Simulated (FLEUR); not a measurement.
# EuO: orders along a scan of the ratio c/a

How does the ratio c/a change the magnetic state of EuO?

Method: PBE with U = 6 eV on Eu f; all-electron FLAPW, Dirac cores, scalar-relativistic bands, in FLEUR MaX-R8.1.

### Step 1. Starting point

Symmetry: Fm-3m, No. 225, cubic system. Conventional cell: a = 5.144 Å, b = 5.144 Å, c = 5.144 Å, α = 90.00°, β = 90.00°, γ = 90.00°. Eu has 6 O at 2.57 Å nearest. O has 6 Eu at 2.57 Å nearest. Farther neighbours and most contacts between anions are not listed.

As a file:

```cif
data_structure
_symmetry_space_group_name_H-M 'P 1'
_symmetry_Int_Tables_number 1
_cell_length_a 3.6373
_cell_length_b 3.6373
_cell_length_c 3.6373
_cell_angle_alpha 60.000
_cell_angle_beta 60.000
_cell_angle_gamma 60.000
_cell_volume 34.03
loop_
_atom_site_label
_atom_site_type_symbol
_atom_site_fract_x
_atom_site_fract_y
_atom_site_fract_z
_atom_site_occupancy
Eu1 Eu 0.00000 0.00000 0.00000 1
O2 O 0.50000 0.50000 0.50000 1
```

### Step 2. Factor 1, start ferro +

The scan starts at the cell as given. A Hubbard U acts on the open shell, since semilocal functionals spread its electrons too much.

Lengths along (0, 0, 1) take the factor and those normal to it its inverse root, so the volume stays. Atoms keep their fractional places. Spheres, Kmax and the mesh are the same at all points, the spheres being those of the tightest cell. The file n_mmp_mat seeds the f occupations with whole cubic orbitals by Hund's first rule, so that the U acts from the first pass. inpgen writes inp.xml from crystal.txt; cutoffs, mixing, functional, smearing and local orbitals are then set in the file. The k list default-1 (kpts.xml, not shown) is a Γ-centred 8×8×8 mesh; where the ranks do not divide the number of points, some are split in two of half the weight.

inp.xml

```
<?xml version="1.0" encoding="UTF-8" standalone="no"?>
<fleurInput fleurInputVersion="0.39">
   <comment>
      EuO
   </comment>
   <calculationSetup>
      <cutoffs Kmax="3.9" Gmax="11.7" GmaxXC="11.7" numbands="0"/>
      <scfLoop itmax="110" minDistance="0.0001" maxIterBroyd="15" imix="Anderson" alpha="0.05" precondParam="0.0" spinf="2.0" sdNocoIR="T"/>
      <coreElectrons ctail="T" frcor="F" kcrel="0" coretail_lmax="0"/>
      <xcFunctional name="pbe" relativisticCorrections="F"/>
      <magnetism jspins="2"/>
      <soc l_soc="F" theta="0.0" phi="0.0" spav="F"/>
      <expertModes spex="0" secvar="F"/>
      <geometryOptimization l_f="F" forcealpha="1.0" forcemix="BFGS" epsdisp="0.00001" epsforce="0.00001"/>
      <ldaU l_linMix="F" mixParam="0.05" spinf="1.0"/>
   </calculationSetup>
   <cell>
      <bzIntegration valenceElectrons="23.0" mode="hist" fermiSmearingEnergy="0.00183747">
         <kPointListSelection listName="default-1"/>
         <xi:include xmlns:xi="http://www.w3.org/2001/XInclude" href="kpts.xml"> </xi:include>
      </bzIntegration>
      <xi:include xmlns:xi="http://www.w3.org/2001/XInclude" href="sym.xml"> </xi:include>
      <bulkLattice scale="1.0">
         <bravaisMatrix>
            <row-1>    0.0000000000000000     4.8602811061649698     4.8602811061649698</row-1>
            <row-2>    4.8602811061649698     0.0000000000000000     4.8602811061649698</row-2>
            <row-3>    4.8602811061649698     4.8602811061649698     0.0000000000000000</row-3>
         </bravaisMatrix>
      </bulkLattice>
   </cell>
   <atomSpecies>
      <species name="Europium (7.000" element="Eu" atomicNumber="63">
         <mtSphere radius="2.72" gridPoints="899" logIncrement="0.015"/>
         <atomicCutoffs lmax="10" lnonsphr="8"/>
         <electronConfig flipSpins="F">
            <coreConfig>(1s1/2) (2s1/2) (2p1/2) (2p3/2) (3s1/2) (3p1/2) (3p3/2) (4s1/2) (3d3/2) (3d5/2) (4p1/2) (4p3/2) (4d3/2) (4d5/2)</coreConfig>
            <valenceConfig>(5s1/2) (5p1/2) (5p3/2) (6s1/2) (4f5/2) (4f7/2)</valenceConfig>
            <stateOccupation state="(4f5/2)" spinUp="3.0" spinDown="0.0"/>
            <stateOccupation state="(4f7/2)" spinUp="4.0" spinDown="0.0"/>
         </electronConfig>
         <energyParameters s="6" p="6" d="5" f="4"/>
         <ldaU l="3" U="6.0" J="0.0" l_amf="F"/>
         <lo type="SCLO" l="0" n="5" eDeriv="0"/>
         <lo type="SCLO" l="1" n="5" eDeriv="0"/>
      </species>
      <species name="Oxygen (O)" element="O" atomicNumber="8">
         <mtSphere radius="1.54" gridPoints="509" logIncrement="0.021"/>
         <atomicCutoffs lmax="6" lnonsphr="4"/>
         <electronConfig flipSpins="F">
            <coreConfig>(1s1/2)</coreConfig>
            <valenceConfig>(2s1/2) (2p1/2) (2p3/2)</valenceConfig>
            <stateOccupation state="(2p1/2)" spinUp="0.666667" spinDown="0.666667"/>
            <stateOccupation state="(2p3/2)" spinUp="1.333333" spinDown="1.333333"/>
         </electronConfig>
         <energyParameters s="2" p="2" d="3" f="4"/>
      </species>
   </atomSpecies>
   <atomGroups>
      <atomGroup species="Europium (7.000">
         <relPos label="                   1">.0000000000 .0000000000 .0000000000</relPos>
         <force calculate="T" relaxXYZ="TTT"/>
      </atomGroup>
      <atomGroup species="Oxygen (O)">
         <relPos label="                   2">1.000/2.000 1.000/2.000 1.000/2.000</relPos>
         <force calculate="T" relaxXYZ="TTT"/>
      </atomGroup>
   </atomGroups>
   <output dos="F" band="F" slice="F">
      <bandDOS minEnergy="-.5*Htr" maxEnergy="0.5*Htr" sigma="0.015" storeEVData="T"/>
      <plotting iplot="0" polar="F">
         <plot TwoD="T" vec1="  1.0  0.0  0.0" vec2="  0.0  1.0  0.0" vec3="  0.0  0.0  1.0" zero="  0.0  0.0  0.0" file="plot"/>
      </plotting>
      <moessbauerParams electricFieldGradient="F" isomerShift="F" coreHyperfine="F" valenceHyperfine="F"/>
   </output>
</fleurInput>
```

crystal.txt

```
EuO
&input film=F cartesian=F /
0.00000000000  2.57195000000  2.57195000000
2.57195000000  0.00000000000  2.57195000000
2.57195000000  2.57195000000  0.00000000000
1.8897261246
1.0 1.0 1.0

2
63 0.00000000000  0.00000000000  0.00000000000 : 7.000
8 0.50000000000  0.50000000000  0.50000000000

&kpt div1=8 div2=8 div3=8 gamma=T /
```

Launch:

```bash
$ OMP_NUM_THREADS=1 inpgen -f crystal.txt > inpgen.log  # inp.xml is then edited as shown
$ OMP_NUM_THREADS=1 mpirun -n 8 fleur_MPI > fleur.log
```

What it wrote:

```text
Welcome to FLEUR        (www.flapw.de)
      MaX-Release 8.1          (www.max-centre.eu)

 ========== k-point set info ==========
 Selected k-point list: default-1
 k-point list type: mesh
 0 x 0 x 0
 Number of k points: 32

 ------------Calculation Setup---------------------------
 Number of MPI-tasks      :            8
 Number of PE/node        :            8
 Number of OMP-threads    :            1
 k-points in parallel     :            8
 pe's per k-point         :            1
 No of k-point loops      :            4
 Eigenvalue solver        :       lapack
 Number of basis functions:          271
 Approximate size of matrices (H+S) per k-point:         0.001 GB
 --------------------------------------------------------
 Iteration:     1   Distance:      19.64209663 me/bohr^3
 Iteration:     2   Distance:      16.16439802 me/bohr^3
 Iteration:     3   Distance:       6.33775210 me/bohr^3
 Iteration:     4   Distance:       5.74410188 me/bohr^3
 Iteration:     5   Distance:       3.93717546 me/bohr^3
 Iteration:     6   Distance:       0.72845508 me/bohr^3
 Iteration:     7   Distance:       0.64408821 me/bohr^3
 Iteration:     8   Distance:       0.38814777 me/bohr^3
 Iteration:     9   Distance:       0.14461885 me/bohr^3
 Iteration:    10   Distance:       0.06009605 me/bohr^3
 Iteration:    11   Distance:       0.04084225 me/bohr^3
 Iteration:    12   Distance:       0.00917252 me/bohr^3
 Iteration:    13   Distance:       0.01739688 me/bohr^3
 Iteration:    14   Distance:       0.00151205 me/bohr^3
 Iteration:    15   Distance:       0.00115249 me/bohr^3
 Iteration:    16   Distance:       0.00102225 me/bohr^3
 Iteration:    17   Distance:       0.00060380 me/bohr^3
 Iteration:    18   Distance:       0.00015380 me/bohr^3
 Iteration:    19   Distance:       0.00008320 me/bohr^3

 ********************************************************************
 Run finished successfully
 Stop message:
   all done
 ********************************************************************

--- out.xml (last complete iteration) ---
<iteration numberForCurrentRun="   19" overallNumber="   19">
         [... left out ...]
         <bandgap value="0.2812679915" units="eV"/>
         <sumValenceSingleParticleEnergies value="-0.9885947894" units="Htr"/>
         <FermiEnergy value="0.3407617133" units="Htr"/>
         <valenceDensity>
            <mtCharges spin="1">
               <mtCharge atomType="1" total="11.0375867" s="1.0369293" p="2.9190089" d="0.2096507" f="6.8652630"/>
               <mtCharge atomType="2" total="2.4156557" s="0.7640678" p="1.6491828" d="0.0020849" f="0.0002770"/>
            </mtCharges>
            <mtCharges spin="2">
               <mtCharge atomType="1" total="4.1002270" s="1.0282649" p="2.8843842" d="0.1506381" f="0.0300480"/>
               <mtCharge atomType="2" total="2.5034735" s="0.7693973" p="1.7329735" d="0.0009431" f="0.0001362"/>
            </mtCharges>
            <spinDependentCharge spin="1" total="15.0000000" interstitial="1.5467576" mtSpheres="13.4532424"/>
            <spinDependentCharge spin="2" total="8.0000000" interstitial="1.3962995" mtSpheres="6.6037005"/>
            <totalCharge value="23.0000000000"/>
         </valenceDensity>
         [... left out ...]
         <magneticMomentsInMTSpheres units="muBohr">
            <globalMagMoment atomType="1" vec="0.00000   0.00000   6.93736"/>
            <localMagMoment atomType="1" vec="0.00000   0.00000   6.93736"/>
            <globalMagMoment atomType="2" vec="0.00000   0.00000  -0.08782"/>
            <localMagMoment atomType="2" vec="0.00000   0.00000  -0.08782"/>
         </magneticMomentsInMTSpheres>
         [... left out ...]
         <totalEnergy value="   -10927.8416308244" units="Htr">
            <sumOfEigenvalues value="    -6704.5735028759">
               <coreElectrons value="-6703.5849080865"/>
               <valenceElectrons value="-0.9885947894"/>
            </sumOfEigenvalues>
            <densityCoulombPotentialIntegral value="-18250.6340046877"/>
            <densityEffectivePotentialIntegral value="-18580.2883696247"/>
            <chargeDenXCDenIntegral value="-252.3579745558"/>
            <FockExchangeEnergyValence value="0.0000000000"/>
            <FockExchangeEnergyCore value="0.0000000000"/>
         [... left out ...]
            <dftUCorrection value="-0.7423459995"/>
            <tkbTimesEntropy value="0.0000101351"/>
            <freeEnergy value="-10927.8416409594"/>
            <extrapolationTo0K value="-10927.8416358919"/>
         </totalEnergy>
         [... left out ...]
         <ldaUDensityMatrixConvergence>
            <distance spin="1" distance="0.000001"/>
            <distance spin="2" distance="0.000000"/>
         </ldaUDensityMatrixConvergence>
         <densityConvergence units="me/bohr^3">
            <chargeDensity spin="1" distance="0.0000530605"/>
            <chargeDensity spin="2" distance="0.0000400197"/>
            <overallChargeDensity distance="0.0000832030"/>
            <spinDensity distance="0.0000437178"/>
         </densityConvergence>
      </iteration>
```

Run time: 17 s. Hardware: 8 MPI ranks of Arm Neoverse N1, shared host; peak memory 0.4 GiB.

This step gave:

```yaml
free_energy: -297361.7197 eV
program_s_band_gap_on_this_mesh_in_a_metal_only_a_level_spacing: 0.2813 eV
magnetization: 7 μB
final_state: ferromagnetic, with opposed induced moments
largest_moment: 6.937 μB
```

After 19 cycles the largest moment stands at 6.94 μB.

### Step 3. Factor 1, start antiferro q=(0,0,1/2) +-

The k list default-1 (kpts.xml, not shown) is a Γ-centred 8×8×4 mesh.

inp.xml: that of step 2 with these lines changed.

```diff
@@ -17,3 +17,3 @@
    <cell>
-      <bzIntegration valenceElectrons="23.0" mode="hist" fermiSmearingEnergy="0.00183747">
+      <bzIntegration valenceElectrons="46.0" mode="hist" fermiSmearingEnergy="0.00183747">
          <kPointListSelection listName="default-1"/>
@@ -26,3 +26,3 @@
             <row-2>    4.8602811061649698     0.0000000000000000     4.8602811061649698</row-2>
-            <row-3>    4.8602811061649698     4.8602811061649698     0.0000000000000000</row-3>
+            <row-3>    9.7205622123299396     9.7205622123299396     0.0000000000000000</row-3>
          </bravaisMatrix>
@@ -39,2 +39,16 @@
             <stateOccupation state="(4f7/2)" spinUp="4.0" spinDown="0.0"/>
+         </electronConfig>
+         <energyParameters s="6" p="6" d="5" f="4"/>
+         <ldaU l="3" U="6.0" J="0.0" l_amf="F"/>
+         <lo type="SCLO" l="0" n="5" eDeriv="0"/>
+         <lo type="SCLO" l="1" n="5" eDeriv="0"/>
+      </species>
+      <species name="Europium (-7.000" element="Eu" atomicNumber="63">
+         <mtSphere radius="2.72" gridPoints="899" logIncrement="0.015"/>
+         <atomicCutoffs lmax="10" lnonsphr="8"/>
+         <electronConfig flipSpins="F">
+            <coreConfig>(1s1/2) (2s1/2) (2p1/2) (2p3/2) (3s1/2) (3p1/2) (3p3/2) (4s1/2) (3d3/2) (3d5/2) (4p1/2) (4p3/2) (4d3/2) (4d5/2)</coreConfig>
+            <valenceConfig>(5s1/2) (5p1/2) (5p3/2) (6s1/2) (4f5/2) (4f7/2)</valenceConfig>
+            <stateOccupation state="(4f5/2)" spinUp="0.0" spinDown="3.0"/>
+            <stateOccupation state="(4f7/2)" spinUp="0.0" spinDown="4.0"/>
          </electronConfig>
@@ -62,4 +76,9 @@
       </atomGroup>
+      <atomGroup species="Europium (-7.000">
+         <relPos label="                   2">.0000000000 .0000000000 1.000/2.000</relPos>
+         <force calculate="T" relaxXYZ="TTT"/>
+      </atomGroup>
       <atomGroup species="Oxygen (O)">
-         <relPos label="                   2">1.000/2.000 1.000/2.000 1.000/2.000</relPos>
+         <relPos label="                   3">1.000/2.000 1.000/2.000 1.000/4.000</relPos>
+         <relPos label="                   4">1.000/2.000 1.000/2.000 -1.000/4.000</relPos>
          <force calculate="T" relaxXYZ="TTT"/>
```

crystal.txt

```
EuO
&input film=F cartesian=F /
0.00000000000  2.57195000000  2.57195000000
2.57195000000  0.00000000000  2.57195000000
5.14390000000  5.14390000000  0.00000000000
1.8897261246
1.0 1.0 1.0

4
63 0.00000000000  0.00000000000  0.00000000000 : 7.000
63 0.00000000000  0.00000000000  0.50000000000 : -7.000
8 0.50000000000  0.50000000000  0.25000000000
8 0.50000000000  0.50000000000  0.75000000000

&kpt div1=8 div2=8 div3=4 gamma=T /
```

What it wrote:

```text
[banner, memory and clock lines left out]
Welcome to FLEUR        (www.flapw.de)
      MaX-Release 8.1          (www.max-centre.eu)

 ========== k-point set info ==========
 Selected k-point list: default-1
 k-point list type: mesh
 0 x 0 x 0
 Number of k points: 80

 [... set-up left out ...]
 Iteration:     1   Distance:      19.58597391 me/bohr^3
 Iteration:     2   Distance:      16.14729392 me/bohr^3
 Iteration:     3   Distance:       6.35693913 me/bohr^3
 Iteration:     4   Distance:       5.59426414 me/bohr^3
 Iteration:     5   Distance:       4.29529428 me/bohr^3
 Iteration:     6   Distance:       1.11832677 me/bohr^3
 Iteration:     7   Distance:       0.79069344 me/bohr^3
 Iteration:     8   Distance:       0.28619140 me/bohr^3
[... lines left out ...]
 Iteration:    13   Distance:       0.00319593 me/bohr^3
 Iteration:    14   Distance:       0.00044330 me/bohr^3
 Iteration:    15   Distance:       0.00124818 me/bohr^3
 Iteration:    16   Distance:       0.00097833 me/bohr^3
 Iteration:    17   Distance:       0.00018343 me/bohr^3
 Iteration:    18   Distance:       0.00008602 me/bohr^3

 ********************************************************************
 Run finished successfully
 Stop message:
   all done
 ********************************************************************

--- out.xml (last complete iteration) ---
<iteration numberForCurrentRun="   18" overallNumber="   18">
         [... left out ...]
         <bandgap value="0.8792110549" units="eV"/>
         <sumValenceSingleParticleEnergies value="-1.9276921324" units="Htr"/>
         <FermiEnergy value="0.3267771433" units="Htr"/>
         [... left out ...]
         <magneticMomentsInMTSpheres units="muBohr">
            <globalMagMoment atomType="1" vec="0.00000   0.00000   6.92085"/>
            <globalMagMoment atomType="2" vec="0.00000   0.00000  -6.92085"/>
            <globalMagMoment atomType="3" vec="0.00000   0.00000   0.00000"/>
         </magneticMomentsInMTSpheres>
         [... left out ...]
         <totalEnergy value="   -21855.6819332352" units="Htr">
            <sumOfEigenvalues value="   -13408.8239801435">
               <coreElectrons value="-13406.8962880111"/>
               <valenceElectrons value="-1.9276921324"/>
            </sumOfEigenvalues>
         [... left out ...]
            <freeEnergy value="-21855.6819332352"/>
            <extrapolationTo0K value="-21855.6819332352"/>
         </totalEnergy>
         [... left out ...]
         <ldaUDensityMatrixConvergence>
            <distance spin="1" distance="0.000002"/>
            <distance spin="2" distance="0.000002"/>
         </ldaUDensityMatrixConvergence>
         <densityConvergence units="me/bohr^3">
            <chargeDensity spin="1" distance="0.0000502859"/>
            <chargeDensity spin="2" distance="0.0000502859"/>
            <overallChargeDensity distance="0.0000860157"/>
            <spinDensity distance="0.0000521152"/>
         </densityConvergence>
      </iteration>
```

Wall time 83 s (8 MPI ranks); peak memory 0.69 GiB.

Spin moment in the muffin-tin sphere by atom:

```csv
atom,spin moment in the muffin-tin sphere (μB)
Eu1,6.92
Eu2,-6.92
O3,0.00
O4,0.00
```

Read from the output:

- free energy: -594723.4028 eV
- program's band gap on this mesh (in a metal only a level spacing): 0.8792 eV
- magnetization: 0 μB
- final state: antiferromagnetic

After 18 cycles the largest moment stands at 6.92 μB.

(Part 1 of 2 ends here.)

[Logs and program files are shortened in this print: banners, set-up blocks, solver, clock and traceback lines can be left out without a mark of their own.]

[Logs are printed without paths, hosts, clocks, repeated set-up lines and the standing remarks that a program may print on its own settings, such as how far it seeks lower states.]

[Hosts, paths, dates, database ids (printed as entryN), source tags and the programs' standing remarks are cut or masked in the printed files.]

[Where a cell is said to come from a database of computed structures, the database is the Materials Project.]
